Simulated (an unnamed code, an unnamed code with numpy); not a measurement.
# Strain and the band edges of ZrO2, part 2 of 2

Wanted: volume and shear deformation potentials of ZrO2, with elastic constants from the same runs. The cell was relaxed beforehand at this level; its volume lies 1.2 % under that of the starting entry.

unnamed code; DFT PBEsol, scalar-relativistic, plane waves, PAW; PAW set soft_1.

So far. Step 5 (Strained cell: uniform, -0.5 %): The pressure is 2.87 GPa.

### 8. Strained cell: along z, +0.5 %

A stretch along z gives the potentials and stresses for that axis.

The input, input.yaml:

```yaml
crystal:
  lattice:
    - [-1.9990836612, 1.9990836612, 5.3534389549]
    - [1.9990836612, -1.9990836612, 5.3534389549]
    - [1.9990836612, 1.9990836612, -5.3534389549]
  atoms:
    - { symbol: Zr, position: [0.0, 0.0, 0.0] }
    - { symbol: Zr, position: [0.75, 0.25, 0.5] }
    - { symbol: O, position: [0.7986569672, 0.7986569672, 0.0] }
    - { symbol: O, position: [0.2013430328, 0.2013430328, 0.0] }
    - { symbol: O, position: [0.9513430328, 0.4513430328, 0.5] }
    - { symbol: O, position: [0.5486569672, 0.0486569672, 0.5] }
kpoints:
  mp_grid: { grid: [6, 6, 6] }
hamiltonian:
  xc: pbesol
  pseudopotentials: { kind: paw, paw: { folder: soft_1 }, xc_functional: pbe }
scf:
  occupations: { method: gaussian, width: 0.01 }
  n_extra_bands: 9
output:
  forces: true
  stress: true
  eigenvalues: true
  eigenstates: { kpoints: [[0.0, 0.0, 0.0], [0.5, 0.5, 0.5]] }
  write_potential: true
  volumetric_format: npy
basis:
  ecutwfc: 600.0
relax:
  adjacent_minimum: "off"
  f_tol: 0.002
  max_steps: 30
```

Started as:

```console
dft run input.yaml --threads 4 --pin off --max-ram 16384MiB --backend cpu --events-out ev --progress --plain --runs-dir out
```

Numbers of over 12 decimals in the logs are rounded to 6 here.

Log:

```text
[...]
Crystal: 6 atoms, lattice volume = 85.577 Å³
Basis set: ecut = 600 eV, 2813 PW (Γ), exchange–correlation on 100×100×100 points (8 copies of the dense FFT grid, shifted against one another)
Bands: 33, of which v1, the nominal top of the filled ones, is band 24 counted from 1 (23 counted from 0)
Symmetry: 16 space group operations
[...]
--- Relaxed structure (3 steps of the walk, 3 accepted, 0 SCFs on fresh bases) ---
  F+E_penalty+E_count = -10511.31001720 eV   max|allowed force component| = 5.087e-5 eV/Å
  atoms:
    - { symbol: Zr, position: [0, 0, 0] }
    - { symbol: Zr, position: [0.75, 0.250000, 0.5] }
    - { symbol: O, position: [0.799171, 0.799171, 0] }
    - { symbol: O, position: [0.200829, 0.200829, 0] }
    - { symbol: O, position: [0.950829, 0.450829, 0.5] }
    - { symbol: O, position: [0.549171, 0.049171, 0.5] }
[key lines of the parts left out:]
SCF converged after 5 iterations
Free energy (F): -10511.310017 eV
Fermi energy:    8.753036 eV
P = ⅓ Tr σ = -0.8397 GPa (-8.397 kbar)
```

Run time: 8.7 s. Hardware: 4 threads of Intel Xeon Platinum 8259CL at 2.50GHz (Skylake/Cascade Lake), shared host; peak memory 0.62 GiB.

From the run's Fermi level; bands 1 to 24 are filled. Levels at the listed points:

```csv
k1,k2,k3,band 22 (eV),band 23 (eV),band 24 (eV),band 25 (eV),band 26 (eV),band 27 (eV)
0,0,0,-2.248,-2.232,-2.232,1.957,3.041,3.618
0.5,0.5,0.5,-2.563,-1.957,-1.957,2.455,2.455,4.481
```

### 9. Strained cell: along z, -0.5 %

The same strain reversed: the difference of the two runs gives the linear term.

Changes to input.yaml since step 8:

```diff
@@ -2,5 +2,5 @@
   lattice:
-    - [-1.9990836612, 1.9990836612, 5.3534389549]
-    - [1.9990836612, -1.9990836612, 5.3534389549]
-    - [1.9990836612, 1.9990836612, -5.3534389549]
+    - [-1.9990836612, 1.9990836612, 5.3001709056]
+    - [1.9990836612, -1.9990836612, 5.3001709056]
+    - [1.9990836612, 1.9990836612, -5.3001709056]
   atoms:
```

Log:

```text
[...]
Crystal: 6 atoms, lattice volume = 84.725 Å³
Basis set: ecut = 600 eV, 2781 PW (Γ), exchange–correlation on 96×96×96 points (8 copies of the dense FFT grid, shifted against one another)
Bands: 33, of which v1, the nominal top of the filled ones, is band 24 counted from 1 (23 counted from 0)
Symmetry: 16 space group operations
[...]
F+E_penalty+E_count = -10511.31003177 eV   max|allowed force component| = 1.545e-4 eV/Å
  atoms:
    - { symbol: Zr, position: [0, 0, 0] }
    - { symbol: Zr, position: [0.750000, 0.250000, 0.500000] }
    - { symbol: O, position: [0.798128, 0.798128, 0] }
    - { symbol: O, position: [0.201872, 0.201872, 0] }
    - { symbol: O, position: [0.951872, 0.451872, 0.500000] }
    - { symbol: O, position: [0.548128, 0.048128, 0.500000] }
[key lines of the parts left out:]
SCF converged after 3 iterations
Free energy (F): -10511.310032 eV
Fermi energy:    8.864874 eV
P = ⅓ Tr σ = 0.8445 GPa (8.445 kbar)
```

It took 11 s on 4 threads; peak memory 0.61 GiB.

From the run's Fermi level; bands 1 to 24 are filled. Levels at the listed points:

```csv
k1,k2,k3,band 22 (eV),band 23 (eV),band 24 (eV),band 25 (eV),band 26 (eV),band 27 (eV)
0,0,0,-2.266,-2.22,-2.22,1.948,3.088,3.689
0.5,0.5,0.5,-2.574,-1.948,-1.948,2.469,2.469,4.42
```

### 10. Deformation potentials

Levels of different cells share no zero. Differences between bands need none; single edges are taken against the potential at the nuclei and a deep semicore band.

This step: DFT PBEsol, scalar-relativistic, plane waves, PAW; PAW set soft_1 (unnamed code with numpy post-processing).

Numbers from this step:

| Quantity | Value |
| --- | --- |
| modulus for uniform scaling (Voigt) | 185.4 GPa |
| conduction volume potential | 2.875 eV, from the deepest semicore band |
| valence volume potential | 5.465 eV, from the deepest semicore band |
| longitudinal constants | 329.6, 329.6, 219.6 GPa, along x, y and z of the run's Cartesian frame, ions relaxed |
| effective acoustic potentials | 4.15, 5.23 eV, electrons and holes, as the scattering model takes them: the volume part, with a shear part where a uniaxial potential or b and d were obtained; below cubic symmetry the r.m.s. over the strain directions that were run, each counted once |
| bulk modulus | 181.2 GPa |
| volume deformation potential of the gap | -2.59 eV, dE_gap/dlnV |
| pressure coefficient of the gap | 8.1 meV/GPa |

Central differences at +-0.005; hydro per unit volume strain; mean over a degenerate set; potential at the nuclei: smooth potential under a Gaussian of 0.2 Å, mean over atoms; neither reference gives absolute potentials. Deformation, by row:

```csv
strain,band,point,kx (Å⁻¹),ky (Å⁻¹),kz (Å⁻¹),"dE/d(strain), from the electrostatic potential at the nuclei (eV)",the same from the deepest semicore band (eV),lowest branch less the mean (eV),highest branch less the mean (eV)
hydro,conduction,Γ,0,0,0,0.227,2.875,-,-
hydro,valence,M,0,0,-0.59,2.817,5.465,0,0
xx,conduction,Γ,0,0,0,-1.395,1.475,-,-
xx,valence,M,0,0,-0.59,3.454,6.323,-0.758,0.758
zz,conduction,Γ,0,0,0,3.464,5.675,-,-
zz,valence,M,0,0,-0.59,1.548,3.759,0,0
```

One per cent more volume, by uniform scaling, moves the gap of 3.90 eV by -26 meV.

### 11. What came out

| Quantity | Value |
| --- | --- |
| modulus for uniform scaling (Voigt) | 185.4 GPa |
| conduction volume potential | 2.875 eV, from the deepest semicore band |
| valence volume potential | 5.465 eV, from the deepest semicore band |
| longitudinal constants | 329.6, 329.6, 219.6 GPa, along x, y and z of the run's Cartesian frame, ions relaxed |
| effective acoustic potentials | 4.15, 5.23 eV, electrons and holes, as the scattering model takes them: the volume part, with a shear part where a uniaxial potential or b and d were obtained; below cubic symmetry the r.m.s. over the strain directions that were run, each counted once |
| bulk modulus | 181.2 GPa |
| volume deformation potential of the gap | -2.59 eV, dE_gap/dlnV |
| pressure coefficient of the gap | 8.1 meV/GPa |

**Reading.** The gap changes by -2.59 eV per unit of uniform volume strain, and by 8 meV per GPa of hydrostatic pressure. Uniform shrinking of the cell opens the gap. Pressure strains the axes unevenly, so the pressure coefficient follows from the strain along each axis and is not the volume potential over the bulk modulus. Differences between bands need no reference. Shifts of a single edge depend on the reference, and neither one used here is absolute. Spin–orbit coupling is left out, which can shift and split bands of the heavier elements. The PAW files were made for PBE, whichever functional acts on the valence electrons. Below cubic symmetry pressure strains the axes unequally, so the pressure coefficient is built from the potentials along the axes and differs from −a/B.

[Launcher and loader lines and one remark on files are left out of these logs.]

[Logs are printed without paths, hosts, clocks, repeated set-up lines and the standing remarks that a program may print on its own settings, such as how far it seeks lower states.]

[Hosts, paths, dates, database ids (printed as entryN), source tags and the programs' standing remarks are cut or masked in the printed files.]
